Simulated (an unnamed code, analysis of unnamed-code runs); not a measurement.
# A defect in a sheet: V_H in monolayer AlHO2, part 2 of 3

Question: what does V_H cost in monolayer AlHO2, which spin state does it take, and where do its states lie against the vacuum level? Model: a cell of 96 host atoms with 1 H taken out, with vacuum above and below.

unnamed code; plane-wave PAW DFT, PBEsol; supercells relaxed in a periodic cell with vacuum, the primitive cell and the final single points with the Coulomb interaction cut along the normal.

So far. Step 4 (Band edges against the vacuum level): The band edges were searched for over the zone, on the density of this mesh. The valence top lies 5.71 eV and the conduction bottom 1.36 eV below the vacuum level: a gap of 4.35 eV.

### Step 5. Relaxing the neutral defect

Level of this step: plane-wave PAW DFT, PBEsol, fully periodic cell with vacuum; relaxation of a defect in a monolayer at fixed charge, a uniform background where charged (unnamed code).

Atoms start from random displacements, so no symmetry is imposed. The relaxation runs in a plain periodic cell, 19 Å high against 37 Å with the cut-off, with 14 Å between the perfect sheet and its image; that is cheaper, but a defect with a dipole feels the field of its images there. The electron count is odd, and the moment is held at 1 μB.

File q0_M1.relax/input.yaml:

```yaml
crystal:
  lattice:
    - [11.52474541, 0.0, 0.0]
    - [0.0, 10.97845582, 0.0]
    - [0.0, 0.0, 19.0]
  atoms:
    - { symbol: Al, position: [0.0, 0.01046097, 0.45561569] }
    - { symbol: Al, position: [0.125, 0.17712763, 0.54438431] }
    - { symbol: H, position: [0.25, 0.10399788, 0.63833269] }
[... 1 atom line left out ...]
    - { symbol: O, position: [0.25, 0.17658984, 0.47375235] }
    - { symbol: O, position: [0.25, 0.17691798, 0.60927555] }
[... 3 atom lines left out ...]
    - { symbol: Al, position: [0.125, 0.51046097, 0.54438431] }
    - { symbol: H, position: [0.25, 0.43733121, 0.63833269] }
[... 1 atom line left out ...]
    - { symbol: O, position: [0.25, 0.50992317, 0.47375235] }
    - { symbol: O, position: [0.25, 0.51025132, 0.60927555] }
    - { symbol: O, position: [0.125, 0.34325651, 0.52624765] }
[... 3 atom lines left out ...]
    - { symbol: H, position: [0.25, 0.77066454, 0.63833269] }
[... 2 atom lines left out ...]
    - { symbol: O, position: [0.25, 0.84358465, 0.60927555] }
[... 3 atom lines left out ...]
    - { symbol: Al, position: [0.375, 0.17712763, 0.54438431] }
    - { symbol: H, position: [0.5, 0.10399788, 0.63833269] }
[... 1 atom line left out ...]
    - { symbol: O, position: [0.5, 0.17658984, 0.47375235] }
    - { symbol: O, position: [0.5, 0.17691798, 0.60927555] }
[... 2 atom lines left out ...]
    - { symbol: Al, position: [0.25, 0.3437943, 0.45561569] }
    - { symbol: Al, position: [0.375, 0.51046097, 0.54438431] }
[... 1 atom line left out ...]
    - { symbol: O, position: [0.5, 0.50992317, 0.47375235] }
    - { symbol: O, position: [0.5, 0.51025132, 0.60927555] }
    - { symbol: O, position: [0.375, 0.34325651, 0.52624765] }
    - { symbol: O, position: [0.375, 0.34358465, 0.39072445] }
    - { symbol: Al, position: [0.25, 0.67712763, 0.45561569] }
    - { symbol: Al, position: [0.375, 0.8437943, 0.54438431] }
    - { symbol: H, position: [0.5, 0.77066454, 0.63833269] }
[... 2 atom lines left out ...]
    - { symbol: O, position: [0.5, 0.84358465, 0.60927555] }
    - { symbol: O, position: [0.375, 0.67658984, 0.52624765] }
[... 2 atom lines left out ...]
    - { symbol: Al, position: [0.625, 0.17712763, 0.54438431] }
    - { symbol: H, position: [0.75, 0.10399788, 0.63833269] }
[... 1 atom line left out ...]
    - { symbol: O, position: [0.75, 0.17658984, 0.47375235] }
    - { symbol: O, position: [0.75, 0.17691798, 0.60927555] }
[... 2 atom lines left out ...]
    - { symbol: Al, position: [0.5, 0.3437943, 0.45561569] }
    - { symbol: Al, position: [0.625, 0.51046097, 0.54438431] }
    - { symbol: H, position: [0.75, 0.43733121, 0.63833269] }
[... 1 atom line left out ...]
    - { symbol: O, position: [0.75, 0.50992317, 0.47375235] }
    - { symbol: O, position: [0.75, 0.51025132, 0.60927555] }
    - { symbol: O, position: [0.625, 0.34325651, 0.52624765] }
    - { symbol: O, position: [0.625, 0.34358465, 0.39072445] }
    - { symbol: Al, position: [0.5, 0.67712763, 0.45561569] }
    - { symbol: Al, position: [0.625, 0.8437943, 0.54438431] }
    - { symbol: H, position: [0.75, 0.77066454, 0.63833269] }
[... 2 atom lines left out ...]
    - { symbol: O, position: [0.75, 0.84358465, 0.60927555] }
    - { symbol: O, position: [0.625, 0.67658984, 0.52624765] }
[... 9 atom lines left out ...]
    - { symbol: Al, position: [0.75, 0.3437943, 0.45561569] }
    - { symbol: Al, position: [0.875, 0.51046097, 0.54438431] }
[... 4 atom lines left out ...]
    - { symbol: O, position: [0.875, 0.34325651, 0.52624765] }
[... 1 atom line left out ...]
    - { symbol: Al, position: [0.75, 0.67712763, 0.45561569] }
[... 6 atom lines left out ...]
    - { symbol: O, position: [0.875, 0.67691798, 0.39072445] }
basis:
  ecutwfc: 420
  xc_grid: 2
hamiltonian:
  xc: pbesol
kpoints:
  mp_grid: { grid: [1, 1, 1] }
magnetization:
  spin_polarized: true
  initial_magnetization: 1
  spin_locking: { lock_magnetization: hard }
scf:
  occupations: { method: fixed }
  max_iter: 60
output:
  forces: true
relax:
  f_tol: 0.02
  max_steps: 80
  random_displacement: { amplitude: 0.03, seed: 4677 }
```

On the command line:

```console
$ dft run input.yaml --threads 4 --pin off --max-ram 10362MiB --backend cpu --events-out ev --progress --plain --runs-dir out
```

Numbers of over 12 decimals in the logs are rounded to 6 here.

Log:

```text
[...]
Crystal: 95 atoms, lattice volume = 2403.954 Å³
Basis set: ecut = 420 eV, 47001 PW (Γ), exchange–correlation on 160×150×256 points (8 copies of the dense FFT grid, shifted against one another)
Bands: 287, of which v1, the nominal top of the filled ones, is band 192 counted from 1 (191 counted from 0)
Symmetry: 1 space group operations
k-points: 1
[...]
Starting moments: Σ|m| = 1 μB on 95 of 95 sites
[...]
SCF iter   1: F=—  HF=-40033.106614 eV  |F-HF|=—  |Δ(HF+E_count)|=         —  Δρ=4.76e-2 (↑4.66e-2 ↓4.76e-2)  dr2=2.13e2  dr2_m=1.18e0  M=1.000 μB ∫|m|=1.038 μB  β_m=0.30  ethr=3.10e-3  ⟨swp⟩=6.0  Hψ=2162  notcnv=0  defer=182
[...]
spin=Collinear: Resta preconditioning applied to the charge; magnetization (m = ρ↑ − ρ↓) channel mixes plain (no charge-response kernel on spin).
SCF iter   2: F=—  HF=-39973.918342 eV  |F-HF|=—  |Δ(HF+E_count)|=    5.92e1  Δρ=1.90e-2 (↑1.81e-2 ↓1.90e-2)  dr2=3.66e1  dr2_m=1.33e-1  M=1.000 μB ∫|m|=1.053 μB  β_m=0.37  ethr=3.10e-3  ⟨swp⟩=3.0  Hψ=1255  notcnv=0  defer=187
[...]
SCF iter  15: F=-39963.947976 eV  HF=-39963.947976 eV  |F-HF|=1.26e-7  |Δ(HF+E_count)|=   8.52e-8  Δρ=3.33e-6 (↑1.65e-6 ↓3.33e-6)  dr2=2.39e-7  dr2_m=7.18e-8  M=1.000 μB ∫|m|=1.087 μB  ethr=3.68e-10  ⟨swp⟩=3.0  Hψ=1109  notcnv=0
SCF 1 converged in 15 iterations: F = -39963.947976 eV  dr2 = 2.39e-7
[...]
relax step   1: F+E_penalty+E_count = -39963.94797589 eV  Δ(F+E_penalty+E_count) = +0.000e0 eV  max|allowed force component| = 1.719e0 eV/Å  Δτ_max = 0.0000 Å  (15 SCF iters, dr2 threshold 1.00e-5 eV, accepted)
[...]
relax step   2: F+E_penalty+E_count = -39964.58129003 eV  Δ(F+E_penalty+E_count) = -6.333e-1 eV  max|allowed force component| = 6.600e-1 eV/Å  Δτ_max = 0.0412 Å  (8 SCF iters, dr2 threshold 1.00e-4 eV, accepted)
relax step   3: F+E_penalty+E_count = -39964.77336566 eV  Δ(F+E_penalty+E_count) = -1.921e-1 eV  max|allowed force component| = 2.273e-1 eV/Å  Δτ_max = 0.2000 Å  (10 SCF iters, dr2 threshold 2.72e-5 eV, accepted)
relax step   4: F+E_penalty+E_count = -39964.79073377 eV  Δ(F+E_penalty+E_count) = -1.737e-2 eV  max|allowed force component| = 3.236e-1 eV/Å  Δτ_max = 0.1739 Å  (10 SCF iters, dr2 threshold 6.13e-6 eV, accepted)
relax step   5: F+E_penalty+E_count = -39964.80822630 eV  Δ(F+E_penalty+E_count) = -1.749e-2 eV  max|allowed force component| = 3.044e-1 eV/Å  Δτ_max = 0.2000 Å  (10 SCF iters, dr2 threshold 1.24e-5 eV, accepted)
relax step   6: F+E_penalty+E_count = -39964.83580009 eV  Δ(F+E_penalty+E_count) = -2.757e-2 eV  max|allowed force component| = 5.256e-2 eV/Å  Δτ_max = 0.1688 Å  (8 SCF iters, dr2 threshold 8.20e-5 eV, accepted)
relax step   7: F+E_penalty+E_count = -39964.83580962 eV  Δ(F+E_penalty+E_count) = -9.523e-6 eV  max|allowed force component| = 5.304e-2 eV/Å  Δτ_max = 0.0000 Å  (6 SCF iters, accepted)
relax step   8: F+E_penalty+E_count = -39964.83949282 eV  Δ(F+E_penalty+E_count) = -3.683e-3 eV  max|allowed force component| = 2.079e-2 eV/Å  Δτ_max = 0.0579 Å  (10 SCF iters, accepted)
[...]
relax step   9: F+E_penalty+E_count = -39964.83991617 eV  Δ(F+E_penalty+E_count) = -4.233e-4 eV  max|allowed force component| = 6.673e-3 eV/Å  Δτ_max = 0.0259 Å  (9 SCF iters, accepted)
SCF converged after 9 iterations
Stability checked in part: among states of this total moment the steps that led to this state did not find it unstable. No probe was made; neither looks for a lower state of another moment (fixed_total_moment; see scf.lower_state_search)
Magnetization: 1.0000 μB (192.0000 up, 191.0000 down)
Absolute magnetization: 1.0881 μB (∫|ρ↑−ρ↓|, with the PAW one-centre terms)
[...]
Per-site moments (μB) at R_I (Å): [(-6.581291923249375e-6, 0.765474), (7.307756231762917e-6, 0.766623), (-4.328765580566081e-6, 0.400729), [... 92 left out ...]
Free energy (F): -39964.839916 eV
[...]
Internal energy: -39964.839916 eV  (E = F + TS)
E sigma→0 (E₀):  -39964.839916 eV
Fermi energy:    -2.305210 (↑ -2.320059, ↓ -2.305210) eV
[...]
--- Forces (eV/Å), atoms counted from 1 ---
  atom   1  Al    -0.00014055     0.00138365    -0.00068547
  atom   2  Al     0.00159402     0.00131339    -0.00060032
  [... 8 atoms left out ...]
  atom  11  H     -0.00667250     0.00263660    -0.00173785
  [... 2 atoms left out ...]
  atom  14  O      0.00148195    -0.00065626     0.00188804
  [... 15 atoms left out ...]
  atom  30  O      0.00037498    -0.00028144    -0.00178186
  [... 3 atoms left out ...]
  atom  34  Al     0.00322698    -0.00335974    -0.00186327
  [... 2 atoms left out ...]
  atom  37  O     -0.00102788     0.00310299     0.00118338
  atom  38  O     -0.00006903     0.00238747     0.00131828
  [... 18 atoms left out ...]
  atom  57  Al    -0.00150607    -0.00100725    -0.00296138
  atom  58  H      0.00665682     0.00258233    -0.00239444
  [... 2 atoms left out ...]
  atom  61  O     -0.00230902    -0.00048897     0.00170809
  atom  62  O     -0.00027795     0.00106553     0.00091633
  [... 33 atoms left out ...]
  max |Σ_I F_I| component: 9.86e-5 eV/Å
--- Relaxed structure (9 steps of the walk, 9 accepted, 0 SCFs on fresh bases) ---
  F+E_penalty+E_count = -39964.83991617 eV   max|allowed force component| = 6.673e-3 eV/Å
  atoms:
    - { symbol: Al, position: [7.373939154304594e-5, 0.010388, 0.455727] }
    - { symbol: Al, position: [0.125192, 0.176912, 0.544825] }
    [... 8 atoms left out ...]
    - { symbol: H, position: [0.253537, 0.444278, 0.641282] }
    [... 2 atoms left out ...]
    - { symbol: O, position: [0.250092, 0.512505, 0.608788] }
    [... 15 atoms left out ...]
    - { symbol: O, position: [0.500072, 0.172389, 0.609509] }
    [... 3 atoms left out ...]
    - { symbol: Al, position: [0.375078, 0.510278, 0.544189] }
    [... 2 atoms left out ...]
    - { symbol: O, position: [0.500084, 0.524641, 0.605710] }
    - { symbol: O, position: [0.376267, 0.343630, 0.526853] }
    [... 18 atoms left out ...]
    - { symbol: Al, position: [0.625079, 0.510256, 0.544200] }
    - { symbol: H, position: [0.746641, 0.444326, 0.641322] }
    [... 2 atoms left out ...]
    - { symbol: O, position: [0.750080, 0.512505, 0.608795] }
    - { symbol: O, position: [0.623890, 0.343631, 0.526852] }
    [... 33 atoms left out ...]
```

The job ended after 2.5 min (4 threads of Intel Xeon 6975P-C (Granite Rapids), shared host; peak memory 3.4 GiB; 9.5 min of CPU time).

In the next tables energies count from the displaced start, and moves from the positions in the input.

Relaxation path:

| step | energy less that of the first step (eV) | largest force component (eV/Å) |
| --- | --- | --- |
| 1 | 0.0000 | 1.7186 |
| 2 | -0.6333 | 0.6600 |
| 3 | -0.8254 | 0.2273 |
| 4 | -0.8428 | 0.3236 |
| 5 | -0.8602 | 0.3044 |
| 6 | -0.8878 | 0.0526 |
| 7 | -0.8878 | 0.0530 |
| 8 | -0.8915 | 0.0208 |
| 9 | -0.8919 | 0.0067 |

The atoms that moved most (Å, from the sites as typed, ahead of the random displacement):

| atom | dx | dy | dz | length |
| --- | --- | --- | --- | --- |
| O37 | 0.000 | 0.157 | -0.068 | 0.171 |
| H58 | -0.040 | 0.076 | 0.057 | 0.102 |
| H11 | 0.040 | 0.075 | 0.056 | 0.102 |
| H27 | 0.000 | -0.076 | -0.034 | 0.084 |
| O30 | 0.000 | -0.051 | 0.004 | 0.051 |
| O36 | 0.000 | -0.004 | -0.049 | 0.050 |
| H50 | -0.003 | 0.028 | 0.038 | 0.047 |
| H28 | -0.009 | -0.037 | 0.026 | 0.046 |

Neighbours of the ideal centre at the end:

| atom | distance (Å) |
| --- | --- |
| O37 | 1.141 |
| Al34 | 2.432 |
| Al57 | 2.433 |
| O38 | 2.753 |
| O62 | 2.754 |
| H11 | 2.842 |
| H58 | 2.844 |
| O30 | 2.960 |

With the common shift of the atoms taken out, the largest displacement is 0.17 Å, and the sheet with its defect is 0.07 Å thicker than the perfect one.

(Part 2 of 3 ends here.)

[Logs are printed without paths, hosts, clocks, repeated set-up lines and the standing remarks that a program may print on its own settings, such as how far it seeks lower states.]

[Hosts, paths, dates, database ids (printed as entryN), source tags and the programs' standing remarks are cut or masked in the printed files.]

[Maps of the electrostatic potential energy from the unnamed code leave out the sawtooth potential of an applied field or a dipole correction, so their vacuum need not be flat.]
